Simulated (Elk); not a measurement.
## Collinear magnetic orders of LiVO2 with Elk

Does LiVO2 prefer parallel or opposed moments, or none?

Program: Elk 11.2.3 (patched build). Level of theory: PBE with U = 4.00 eV on V d (around mean field); all-electron APW+lo, Dirac cores, scalar-relativistic bands. Results are calculated unless marked as measured.

### 1. The structure

Symmetry: R-3m, No. 166, trigonal system. Conventional cell: a = 2.837 Å, b = 2.837 Å, c = 14.773 Å, α = 90.00°, β = 90.00°, γ = 120.00°. Li has 6 O at 2.12 Å nearest. Nearest to V lie 6 O at 1.98 Å. Nearest to O lie 3 V at 1.98 Å and 3 Li at 2.12 Å. Farther neighbours and most contacts between anions are not listed.

### 2. Run 1 (ferro +)

The parallel start comes first: it fits the smallest cell, keeps the most symmetry and shows whether parallel moments form. A Hubbard U of customary size acts on the open shell; it was not fitted to this crystal.

Moments are seeded by fields in the spheres (the last three columns under atoms), set against the wanted direction and reduced each loop.

The input, elk.in:

```
tasks
  0
  33
  73

xctype
  20

rgkmax
  7.0

nempty
  8

swidth
  0.003

reducebf
  0.6

epsengy
  1e-05

maxscl
  100

lmaxi
  3

spinpol
  .true.

sppath
  './'

avec
  2.68085996670 1.54779522346 9.30589330991
  -2.68085996670 1.54779522346 9.30589330991
  0.00000000000 -3.09559044692 9.30589330991

atoms
  3
  'Li.in'
  1
  0.0000000000 0.0000000000 0.0000000000   0.000000 0.000000 0.000000
  'V.in'
  1
  0.5000000000 0.5000000000 0.5000000000   0.000000 0.000000 -0.200000
  'O.in'
  2
  0.2418000000 0.2418000000 0.2418000000   0.000000 0.000000 0.000000
  0.7582000000 0.7582000000 0.7582000000   0.000000 0.000000 0.000000

ngridk
  8 8 8

dft+u
  2 1
  2 2 0.146997 0.000000

plot3d
  0 0 0
  1 0 0
  0 1 0
  0 0 1
  26 26 26
```

Launch:

```bash
$ OMP_NUM_THREADS=4 elk
```

Numbers of over 12 decimals in the logs are rounded to 6 here.

The log of the run:

```text
Warning(init1): few empty states an atom for a second variation :    8.000000000
 they are its basis, with spin, DFT+U, afieldc (12 by default), in Hartree-Fock and RDMFT; 30 and more for pressures
Warning(gndstate): forces or DFT+U at lmaxo under 8 : 6
  [figures from our tests cut]: type lmaxo 8 and lmaxapw 10

--- INFO.OUT ---
┌─────────────────────────┐
│ Elk code version 11.2.3 │
└─────────────────────────┘

All units are atomic (Hartree, Bohr, etc.)

┌─────────────────────────────────────────────────┐
│ Ground-state run starting from atomic densities │
└─────────────────────────────────────────────────┘

Lattice vectors :
   2.680859967       1.547795223       9.305893310
  -2.680859967       1.547795223       9.305893310
   0.000000000      -3.095590447       9.305893310

Reciprocal lattice vectors :
   1.171860035      0.6765737065      0.2250611556
  -1.171860035      0.6765737065      0.2250611556
  0.3736625183E-17  -1.353147413      0.2250611556

Unit cell volume      :    231.6844846
Brillouin zone volume :    1.070638001

Muffin-tin inner radius fraction :   0.1000000000E-01

Nuclei treated as point charges

Species : 1 (Li)
 parameters loaded from : Li.in
 name : lithium
 nuclear charge    :   -3.000000000
 electronic charge :    3.000000000
 atomic mass :    12652.66898
 muffin-tin radius :    1.800000000
 number of radial points in muffin-tin :    593
 inner part over the whole radius :   0.9806707936E-02
 number on inner part of muffin-tin    :    401
 approximate nuclear radius :   0.4000070961E-04
 number of mesh points to nuclear radius :    148
 atomic positions (lattice), magnetic fields (Cartesian) :
  1 :   0.00000000  0.00000000  0.00000000    0.00000000  0.00000000  0.00000000

Species : 2 (V)
 parameters loaded from : V.in
 name : vanadium
 nuclear charge    :   -23.00000000
 electronic charge :    23.00000000
 atomic mass :    92860.67382
 muffin-tin radius :    2.108173325
 number of radial points in muffin-tin :    993
 inner part over the whole radius :   0.9992875275E-02
 number on inner part of muffin-tin    :    697
 approximate nuclear radius :   0.6897515165E-04
 number of mesh points to nuclear radius :    329
 atomic positions (lattice), magnetic fields (Cartesian) :
  1 :   0.50000000  0.50000000  0.50000000    0.00000000  0.00000000 -0.20000000

Species : 3 (O)
 parameters loaded from : O.in
 name : oxygen
 nuclear charge    :   -8.000000000
 electronic charge :    8.000000000
 atomic mass :    29165.12205
 muffin-tin radius :    1.581129993
 number of radial points in muffin-tin :    593
 inner part over the whole radius :   0.9870423414E-02
 number on inner part of muffin-tin    :    406
 approximate nuclear radius :   0.5115538663E-04
 number of mesh points to nuclear radius :    174
 atomic positions (lattice), magnetic fields (Cartesian) :
  1 :   0.24180000  0.24180000  0.24180000    0.00000000  0.00000000  0.00000000
  2 :  -0.24180000 -0.24180000 -0.24180000    0.00000000  0.00000000  0.00000000

Total number of atoms per unit cell :    4
Total muffin-tin volume :    96.79086155
 ratio of muffin-tin to unit cell volume :   0.4177701485

Spin treatment :
 spin-polarised
 global magnetic field (Cartesian) :    0.000000000       0.000000000       0.000000000
 collinear magnetisation in z-direction

Number of Bravais lattice symmetries :   12
Number of crystal symmetries         :   12
Crystal has inversion symmetry
Real symmetric eigensolver will be used

k-point grid :      8     8     8
k-point offset :    0.000000000       0.000000000       0.000000000
k-point set is reduced with full crystal symmetry group
Total number of k-points :       65

Muffin-tin radius times maximum |G+k| :    7.000000000
 using average radius
Maximum |G+k| for APW functions       :    3.960153327
Maximum (1/2)|G+k|²                   :    7.841407186
Maximum |G| for potential and density :    12.00000000
Constant for pseudocharge density :    6
 order of it for each species :   13  13  13
 order of it for pair densities of each species (exact exchange by exxq0 0: 13) :   10  13   7
Radial integration step length :    1

G-vector grid sizes :     40    40    40
Number of G-vectors :     6767

Maximum angular momentum used for
 APW functions            :    8
 outer part of muffin-tin :    6
 inner part of muffin-tin :    3

Total nuclear charge    :   -42.00000000
Total core charge       :    14.00000000
Total valence charge    :    28.00000000
Total excess charge     :    0.000000000
Total electronic charge :    42.00000000

Effective Wigner radius, rₛ :    1.096107166

Number of empty states         :     32
Total number of valence states :     94
Total number of core states    :     14

Third-order local-orbitals added for an l without core states : T
Total number of local-orbitals :     43

Exchange-correlation functional :     20     0     0
 Perdew-Burke-Ernzerhof, Phys. Rev. Lett. 77, 3865 (1996)
 gradient requirement :    1
 generalised gradient approximation (GGA)

DFT+U calculation
 around mean field (AMF)
 see Phys. Rev. B 49, 14211 (1994)
 species : 2 (V), l = 2, U =   0.14699700, J =   0.00000000

Smearing type :    3
 Fermi-Dirac
Smearing width :   0.3000000000E-02
Effective electronic temperature (K) :    947.3250744

Mixing type :    3
 Broyden mixing, J. Phys. A: Math. Gen. 17, L317 (1984)

Kohn-Sham potential initialised from atomic data

┌──────────────────────────────┐
│ Self-consistent loop started │
└──────────────────────────────┘

┌─────────────────┐
│ Loop number : 1 │
└─────────────────┘

Energies :
 Fermi                       :     0.249225
 sum of occupied eigenvalues :     -635.63190884872
 electron kinetic            :      1116.9333785978
 core electron kinetic       :      992.59032095577
 Coulomb                     :     -2160.0320270008
 Coulomb potential           :     -1668.8590636994
 nuclear-nuclear             :     -179.29192435502
 electron-nuclear            :     -2298.6975430118
 Hartree                     :      317.95744036603
 Madelung                    :     -1325.6024951511
 xc potential                :     -83.659463931130
 xc effective B-field        :    -0.33065634398041E-01
 external B-field            :      0.000000
 exchange                    :     -63.074390179511
 correlation                 :     -1.653140
 DFT+U                       :     0.83925607187925E-02
 electron entropic           :    -0.13443925551703E-02
 total energy                :     -1107.8191299816
 (external B-field energy excluded from total)

Density of states at Fermi energy :    44.33795622
 (states/Hartree/unit cell)

Estimated indirect band gap :   0.1170474279E-02
 from k-point 10 to k-point 35
[...]
Moments :
 interstitial                :   0.1913528841
 muffin-tins
  species : 1 (Li)
   atom 1                    :   0.2579755698E-03
  species : 2 (V)
   atom 1                    :    1.105473739
  species : 3 (O)
   atom 1                    :   0.1418830797E-01
   atom 2                    :   0.1418830797E-01
 total in muffin-tins        :    1.134108330
 total moment                :    1.325461214

┌─────────────────┐
│ Loop number : 2 │
└─────────────────┘

Energies :
 Fermi                       :     0.239327
 sum of occupied eigenvalues :     -635.64563587554
 electron kinetic            :      1112.2149783929
 core electron kinetic       :      989.52418584960
 Coulomb                     :     -2160.3182784920
 Coulomb potential           :     -1668.5477180136
 nuclear-nuclear             :     -179.29192435502
 electron-nuclear            :     -2299.5869643908
 Hartree                     :      318.56061025387
 Madelung                    :     -1326.0444194852
 xc potential                :     -79.187166349255
 xc effective B-field        :    -0.50082480300849E-01
 external B-field            :      0.000000
 exchange                    :     -63.112625929683
 correlation                 :     -1.651580
 DFT+U                       :     0.12378842994032E-01
 electron entropic           :    -0.14932655738374E-02
 total energy                :     -1112.8566199827
 (external B-field energy excluded from total)

Density of states at Fermi energy :    51.60648306
 (states/Hartree/unit cell)

Estimated indirect band gap :   0.1303518621E-02
 from k-point 28 to k-point 49
Estimated direct band gap   :   0.6497290601E-02
 at k-point 49

Charges :
 core                        :    14.00000000
 valence                     :    28.00000000
 interstitial                :    4.170254707
 muffin-tins (core leakage)
  species : 1 (Li)
   atom 1                    :    2.140110604     (   0.000000000    )
  species : 2 (V)
   atom 1                    :    20.45298491     ( -0.2112235791E-06)
  species : 3 (O)
   atom 1                    :    7.618324890     ( -0.1330195545E-06)
   atom 2                    :    7.618324890     ( -0.1330195545E-06)
 total in muffin-tins        :    37.82974529
 total calculated charge     :    41.99740805
 total charge                :    42.00000000
 error                       :   0.2591946433E-02

Moments :
 interstitial                :   0.2380119059
 muffin-tins
  species : 1 (Li)
   atom 1                    :   0.8947231331E-03
  species : 2 (V)
   atom 1                    :    1.337921386
  species : 3 (O)
   atom 1                    :   0.3593289748E-01
   atom 2                    :   0.3593289748E-01
 total in muffin-tins        :    1.410681904
 total moment                :    1.648693810

RMS change in Kohn-Sham potential (target) :    6.136451130     (  0.1000000000E-05)
Absolute change in total energy (target)   :    5.037490001     (  0.1000000000E-04)

[... loops 3 to 21 left out ...]

┌──────────────────┐
│ Loop number : 22 │
└──────────────────┘

Energies :
 Fermi                       :     0.299765
 sum of occupied eigenvalues :     -630.94885645948
 electron kinetic            :      1117.5233248381
 core electron kinetic       :      992.38393677470
 Coulomb                     :     -2160.5013843496
 Coulomb potential           :     -1664.8672779198
 nuclear-nuclear             :     -179.29192435502
 electron-nuclear            :     -2303.6264970150
 Hartree                     :      322.41703702040
 Madelung                    :     -1328.0677453897
 xc potential                :     -83.517923114568
 xc effective B-field        :    -0.86980366127292E-01
 external B-field            :      0.000000
 exchange                    :     -62.968114497500
 correlation                 :     -1.659480
 DFT+U                       :     0.44686017910754E-01
 electron entropic           :    -0.18840484303188E-04
 total energy                :     -1107.5609872456
 (external B-field energy excluded from total)

Density of states at Fermi energy :   0.3071349477
 (states/Hartree/unit cell)

Estimated indirect band gap :   0.2889376284E-01
 from k-point 21 to k-point 21
Estimated direct band gap   :   0.2889376284E-01
 at k-point 21

Charges :
 core                        :    14.00000000
 valence                     :    28.00000000
 interstitial                :    4.395407756
 muffin-tins (core leakage)
  species : 1 (Li)
   atom 1                    :    2.177746242     (   0.000000000    )
  species : 2 (V)
   atom 1                    :    21.05566316     ( -0.2113053359E-06)
  species : 3 (O)
   atom 1                    :    7.185591420     ( -0.1287329723E-06)
   atom 2                    :    7.185591420     ( -0.1287329723E-06)
 total in muffin-tins        :    37.60459224
 total calculated charge     :    41.99757319
 total charge                :    42.00000000
 error                       :   0.2426809333E-02

Moments :
 interstitial                :   0.2125554152
 muffin-tins
  species : 1 (Li)
   atom 1                    :   0.6695042534E-03
  species : 2 (V)
   atom 1                    :    1.618293959
  species : 3 (O)
   atom 1                    :   0.8371053065E-01
   atom 2                    :   0.8371053065E-01
 total in muffin-tins        :    1.786384524
 total moment                :    1.998939940

RMS change in Kohn-Sham potential (target) :   0.7649005276E-06 (  0.1000000000E-05)
Absolute change in total energy (target)   :   0.3720969971E-05 (  0.1000000000E-04)

Convergence targets achieved

┌──────────────────┐
│ Loop number : 23 │
└──────────────────┘

Energies :
 Fermi                       :     0.299765
 sum of occupied eigenvalues :     -630.94885352242
 electron kinetic            :      1117.5233253206
 core electron kinetic       :      992.38393814850
 Coulomb                     :     -2160.5013823112
 Coulomb potential           :     -1664.8672837099
 nuclear-nuclear             :     -179.29192435502
 electron-nuclear            :     -2303.6264871192
 Hartree                     :      322.41702916299
 Madelung                    :     -1328.0677404563
 xc potential                :     -83.517914833204
 xc effective B-field        :    -0.86980369060626E-01
 external B-field            :      0.000000
 exchange                    :     -62.968114497024
 correlation                 :     -1.659480
 DFT+U                       :     0.44686043101351E-01
 electron entropic           :    -0.18840563268896E-04
 total energy                :     -1107.5609846811
 (external B-field energy excluded from total)

Density of states at Fermi energy :   0.3071365747
 (states/Hartree/unit cell)

Estimated indirect band gap :   0.2889368586E-01
 from k-point 21 to k-point 21
Estimated direct band gap   :   0.2889368586E-01
 at k-point 21

Charges :
 core                        :    14.00000000
 valence                     :    28.00000000
 interstitial                :    4.395407692
 muffin-tins (core leakage)
  species : 1 (Li)
   atom 1                    :    2.177746267     (   0.000000000    )
  species : 2 (V)
   atom 1                    :    21.05566239     ( -0.2113066060E-06)
  species : 3 (O)
   atom 1                    :    7.185591824     ( -0.1287324247E-06)
   atom 2                    :    7.185591824     ( -0.1287324247E-06)
 total in muffin-tins        :    37.60459231
 total calculated charge     :    41.99757319
 total charge                :    42.00000000
 error                       :   0.2426809331E-02

Moments :
 interstitial                :   0.2125553174
 muffin-tins
  species : 1 (Li)
   atom 1                    :   0.6694905213E-03
  species : 2 (V)
   atom 1                    :    1.618293718
  species : 3 (O)
   atom 1                    :   0.8371070460E-01
   atom 2                    :   0.8371070460E-01
 total in muffin-tins        :    1.786384617
 total moment                :    1.998939935

┌──────────────────────────────┐
│ Self-consistent loop stopped │
└──────────────────────────────┘

Warning : forces or DFT+U at lmaxo under 8 : 6

Wrote STATE.OUT
```

It took 2.9 min on 4 threads of Arm Neoverse V1, shared host; peak memory 0.24 GiB.

Spin moment in the muffin-tin sphere by atom:

| atom | spin moment in the muffin-tin sphere (μB) |
| --- | --- |
| Li1 | 0.00 |
| V2 | 1.62 |
| O3 | 0.08 |
| O4 | 0.08 |

This step gave:

```
density of states at the Fermi level : 0.01129 states/eV/cell
moment between the spheres           : 0.2126 μB
magnetization                        : 1.999 μB
final state                          : ferromagnetic
```

After 23 cycles the largest moment stands at 1.62 μB.

[end of part 1 of 2]

[Logs and program files are shortened in this print: banners, set-up blocks, solver, clock and traceback lines can be left out without a mark of their own.]

[Logs are printed without paths, hosts, clocks, repeated set-up lines and the standing remarks that a program may print on its own settings, such as how far it seeks lower states.]

[Hosts, paths, dates, database ids (printed as entryN), source tags and the programs' standing remarks are cut or masked in the printed files.]

[Where a cell is said to come from a database of computed structures, the database is the Materials Project.]
